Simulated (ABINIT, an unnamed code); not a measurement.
# Excitons of RbCdF3 (Pm-3m): kernels and approximations, part 3 of 3

Wanted: excitons and ε₂ of RbCdF3 (Pm-3m), with cost.

ABINIT 10.8.3 and the unnamed code; LDA and many-body steps on it, plane waves. Known limits of the many-body steps: not at the basis limit; d shell near the gap, gap tends to lie low; no spin-orbit coupling; coarse k mesh; bindings not settled in the k mesh.

So far. Step 12 (Empty states on the mesh, 4×4×4 mesh, 42 bands): On this mesh the gap is 3.130 eV.

### Step 13. Denser, shifted k mesh (4×4×4)

This step: Bethe-Salpeter equation on LDA with a scissors shift, plane waves, norm-conserving pseudopotentials.

The input, run.abi:

```
acell 3*1.0 Angstrom
rprim 
  4.424980730000 0.000000000000 0.000000000000
  0.000000000000 4.424980730000 0.000000000000
  0.000000000000 0.000000000000 4.424980730000
ntypat 3
znucl 37 48 9
natom 5
typat 1 2 3 3 3
xred 
  0.000000000000 0.000000000000 0.000000000000
  0.500000000000 0.500000000000 0.500000000000
  0.000000000000 0.500000000000 0.500000000000
  0.500000000000 0.000000000000 0.500000000000
  0.500000000000 0.500000000000 0.000000000000
pp_dirpath "pseudos"
pseudos "Rb.upf, Cd.upf, F.upf"
ecut 47
ngkpt 4 4 4
nshiftk 1
shiftk 0.11 0.21 0.31
kptopt 3
chksymbreak 0
istwfk *1
occopt 1
irdwfk 1
optdriver 99
bs_calctype 1
mbpt_sciss 3.606 eV
bs_loband 12
nband 28
bs_exchange_term 1
bs_coulomb_term 21
bs_coupling 0
bs_algorithm 2
bs_freq_mesh 0 14 0.1 eV
zcut 0.15 eV
ecuteps 3
ecutwfn 23.5
inclvkb 2
mdf_epsinf 2.5
irdden 1
bs_haydock_niter 300
bs_haydock_tol -0.02 0
indata_prefix "in"
outdata_prefix "out"
tmpdata_prefix "tmp"
```

The run is started by

```sh
> OMP_NUM_THREADS=1 mpirun -n 4 abinit run.abi > log
```

Numbers of over 12 decimals in the logs are rounded to 6 here.

Output:

```text
.Version 10.8.3 of ABINIT. v10.8.2 released Aug 2026.

 Symmetries : space group Pm -3 m (#221); Bravais cP (primitive cubic)
[... echo of the input left out ...]
== DATASET  1 ==================================================================
-   mpi_nproc: 4, omp_nthreads: 1 (-1 if OMP is not activated)

--- !DatasetInfo
iteration_state: {dtset: 1, }
dimensions: {natom: 5, nkpt: 64, mband: 28, nsppol: 1, nspinor: 1, nspden: 1, mpw: 3196, }
cutoff_energies: {ecut:  23.5, pawecutdg:  -1.0, }
[...]
0.1000   1.6486   0.0004   1.4344   0.0001   1.5624   0.0002
   0.2000   1.6490   0.0008   1.4345   0.0002   1.5627   0.0005
[...]
0.8000   1.6572   0.0033   1.4367   0.0009   1.5677   0.0020
   0.9000   1.6596   0.0038   1.4374   0.0010   1.5691   0.0023

== END DATASET(S) ==============================================================
================================================================================

 -outvars: echo values of variables after computation  --------
           etotal      0.0000000000E+00
            nband          28
             nkpt          64
          spgroup         221
 [... the other variables as echoed above ...]

 Calculation completed.
```

This step gave:

| Quantity | Value |
| --- | --- |
| direct gap of the transition levels | 8.213 eV |
| transitions in the window | 2688 |
| Coulomb term of one mesh cell | 0.9234 eV |

### Step 14. Window without empty bands

run.abi, as its differences from that of step 13:

```diff
@@ -18,6 +18,6 @@
 ecut 47
-ngkpt 4 4 4
+ngkpt 2 2 2
 nshiftk 1
-shiftk 0.11 0.21 0.31
-kptopt 3
+shiftk 0 0 0
+kptopt 1
 chksymbreak 0
@@ -29,17 +29,14 @@
 mbpt_sciss 3.606 eV
-bs_loband 12
-nband 28
+bs_loband 18
+nband 25
 bs_exchange_term 1
-bs_coulomb_term 21
+bs_coulomb_term 11
 bs_coupling 0
-bs_algorithm 2
-bs_freq_mesh 0 14 0.1 eV
+bs_algorithm 1
+bs_freq_mesh 0 11 0.1 eV
 zcut 0.15 eV
-ecuteps 3
+ecuteps 3.6
 ecutwfn 23.5
 inclvkb 2
-mdf_epsinf 2.5
-irdden 1
-bs_haydock_niter 300
-bs_haydock_tol -0.02 0
+irdscr 1
 indata_prefix "in"
```

Output:

```text
.Version 10.8.3 of ABINIT. v10.8.2 released Aug 2026.

 Symmetries : space group Pm -3 m (#221); Bravais cP (primitive cubic)
================================================================================
 Values of the parameters that define the memory need of the present run
     intxc =       0    ionmov =       0      iscf =       7    lmnmax =       6
     lnmax =       6     mgfft =      40  mpssoang =       3    mqgrid =    3001
     natom =       5  nloc_mem =       1    nspden =       1   nspinor =       1
    nsppol =       1      nsym =      48    n1xccc =    2501    ntypat =       3
    occopt =       1   xclevel =       1
-    mband =          25        mffmem =           1         mkmem =           1
       mpw =        3191          nfft =       64000          nkpt =           4
================================================================================
  Rough estimation (10% accuracy) of disk space for files :
================================================================================

--------------------------------------------------------------------------------
------------- Echo of variables that govern the present computation ------------
--------------------------------------------------------------------------------
 -outvars: echo values of preprocessed input variables --------
            acell      1.8897261259E+00  1.8897261259E+00  1.8897261259E+00 Bohr

     bs_algorithm           1
     bs_freq_mesh      0.00000000E+00  4.04242544E-01  3.67493222E-03 Hartree
        bs_loband          18
      chksymbreak           0
             ecut      2.35000000E+01 Hartree
          ecuteps      3.60000000E+00 Hartree
          ecutwfn      2.35000000E+01 Hartree
-          fftalg         312
           irdscr           1
[...]
- 48.00000  20.00000  180309                  znucl, zion, pspdat
12 -1012 2 -1 1336                            pspcod,pspxc,lmax,lloc,mmax
     nproj     2     2     2
  pspatm : epsatm=   23.37058476
         --- l  ekb(1:nproj) -->
[...]
pspatm: atomic psp has been read  and splines computed

- F Generated using ONCVPSP code by D. R. Hamann
-  9.00000   7.00000  201202                  znucl, zion, pspdat
12 -1012 2 -1 824                             pspcod,pspxc,lmax,lloc,mmax
     nproj     2     2     1
  pspatm : epsatm=    4.94580260
         --- l  ekb(1:nproj) -->
             0    6.487052    1.061847
             1   -4.029087   -1.312559
             2   -2.364936
 pspatm: atomic psp has been read  and splines computed

   3.63194737E+03                                ecore*ucvol(ha*bohr**3)
--------------------------------------------------------------------------------

 ==== K-mesh for the wavefunctions ====
 Number of points in the irreducible wedge :     4
 Reduced coordinates and weights :

     1)     0.00000000E+00  0.00000000E+00  0.00000000E+00       0.12500
     2)     5.00000000E-01  0.00000000E+00  0.00000000E+00       0.37500
     3)     5.00000000E-01  5.00000000E-01  0.00000000E+00       0.37500
[...]
Together with 48 symmetry operations and time-reversal symmetry
 yields     8 points in the full Brillouin Zone.

 ==== Q-mesh for the screening function ====
 Number of points in the irreducible wedge :     4
 Reduced coordinates and weights :

[...]
3)     5.00000000E-01  5.00000000E-01  0.00000000E+00       0.37500
     4)     5.00000000E-01  5.00000000E-01  5.00000000E-01       0.12500

 Together with 48 symmetry operations and time-reversal symmetry
 yields     8 points in the full Brillouin Zone.

--- !ERROR
message: |
    BSp%nbnds cannot be smaller than homo
    while BSp%nbnds = 25 and Dtset%nelect =    50.00

--- !ERROR
message: |
    BSp%nbnds cannot be smaller than homo
    while BSp%nbnds = 25 and Dtset%nelect =    50.00

--- from the log ---
BSp%nbnds cannot be smaller than homo
    while BSp%nbnds = 25 and Dtset%nelect =    50.00
```

The run stopped with an error.

The program's words: BSp%nbnds cannot be smaller than homo while BSp%nbnds = 25 and Dtset%nelect =    50.00

The fault put into this input: window without empty bands.

### Step 15. The runs together

| run | mesh | transitions | broadening (eV) | direct gap (eV) | lowest state (eV) | binding (eV) | mesh cell's term (eV) | tallest peak (eV) | height |
| --- | --- | --- | --- | --- | --- | --- | --- | --- | --- |
| excitons | 2×2×2 | 336 | 0.15 | 8.066 | 6.227 | 1.839 | 1.925 | 6.20 | 4.39 |
| triplet (no exchange term) | 2×2×2 | 144 | 0.15 | 8.066 | 6.197 | 1.870 | 1.925 | - | - |
| beyond Tamm-Dancoff | 2×2×2 | 144 | 0.15 | 8.066 | 6.240 | 1.826 | 1.925 | 6.20 | 3.82 |
| model screening | 2×2×2 | 336 | 0.15 | 8.066 | - | - | 1.847 | 6.30 | 4.52 |
| denser, shifted k mesh (4×4×4) | 4×4×4 | 2688 | 0.15 | 8.213 | - | - | 0.923 | 7.10 | 4.16 |
| denser, shifted k mesh (4×4×4) | 4×4×4 | 2688 | 0.15 | 8.213 | - | - | 0.923 | 7.10 | 4.16 |

### Step 16. Results

```yaml
excitons: lowest state 6.227 eV (not settled in the k mesh)
triplet_no_exchange_term: lowest state 6.197 eV (not settled in the k mesh)
beyond_tamm_dancoff: lowest state 6.240 eV (not settled in the k mesh)
model_screening: tallest peak 6.3 eV
denser_shifted_k_mesh_4x4x4: tallest peak 7.1 eV
denser_shifted_k_mesh_4x4x4: tallest peak 7.1 eV
```

**Reading.** On the 2×2×2 mesh the lowest exciton lies at 6.227 eV, 1.839 eV below the direct gap; one cell of the mesh carries a screened Coulomb term of 1.93 eV, so this binding is not shown settled. The rigid shift leaves the direct gap −0.20 eV from the G0W0 value, so all exciton energies with it are off by about as much; bindings are little touched. Triplet (no exchange term), against «excitons (2×2×2)»: the lowest state moves by −0.031 eV (keys changed: bs_loband, nband, bs_exchange_term and bs_freq_mesh). Triplets are dark. Beyond Tamm-Dancoff, against «excitons (2×2×2)»: the lowest state moves by +0.013 eV (keys changed: bs_loband, nband, bs_coupling and bs_freq_mesh). Model screening, against «excitons (2×2×2)»: the tallest peak goes from 6.20 eV to 6.30 eV (keys changed: bs_coulomb_term, bs_algorithm, irdscr, mdf_epsinf, irdden, bs_haydock_niter and bs_haydock_tol). Denser, shifted k mesh (4×4×4), against «model screening (2×2×2)»: the tallest peak goes from 6.30 eV to 7.10 eV (keys changed: ngkpt, shiftk, kptopt and ecuteps). Denser, shifted k mesh (4×4×4), against «denser, shifted k mesh (4×4×4)»: the tallest peak stays. For «beyond Tamm-Dancoff» the program prints the energy to 0.01 eV alone, so further digits and smaller shifts mean nothing. A rigid shift treats all transitions alike. In the G0W0 table the openings from the upper filled bands to the empty bands at the same k run from +3.64 to +3.81 eV (median +3.69), where the shift is +3.61 eV, so peaks stand off by such differences. Lines within a few meV of each other can be one level split by numerical noise, or distinct levels. Screening is static and electronic alone, and only transitions inside the band window count. The 2×2×2 mesh is coarse for this cell, which bears on the long-range parts of exchange and screening. A d shell, filled or nearly so, lies near the gap. One-shot GW converges very slowly in bands there, not always from below, and on a semilocal start the gap tends to come out low; starts rich in exact exchange can overshoot instead. The many-body steps are scalar-relativistic: spin-orbit coupling is not in them.

[Paths, hosts, dates, memory and timing lines, banners, echoed tables and standing remarks are left out of the program output.]

[Logs are printed without paths, hosts, clocks, repeated set-up lines and the standing remarks that a program may print on its own settings, such as how far it seeks lower states.]

[Runs of the session that timed out or met a known fault of the program may be left out.]

[Hosts, paths, dates, database ids (printed as entryN), source tags and the programs' standing remarks are cut or masked in the printed files.]

[G0W0 gaps are taken among the corrected bands and points alone; a level outside them can change the order at an edge.]

[Where the unnamed code stands beside ABINIT at settings called matched, ABINIT's density can come from a denser mesh and the files from another edition; pairs whose starting gaps differed by over 0.03 eV were left out, so agreement reads better than it is.]
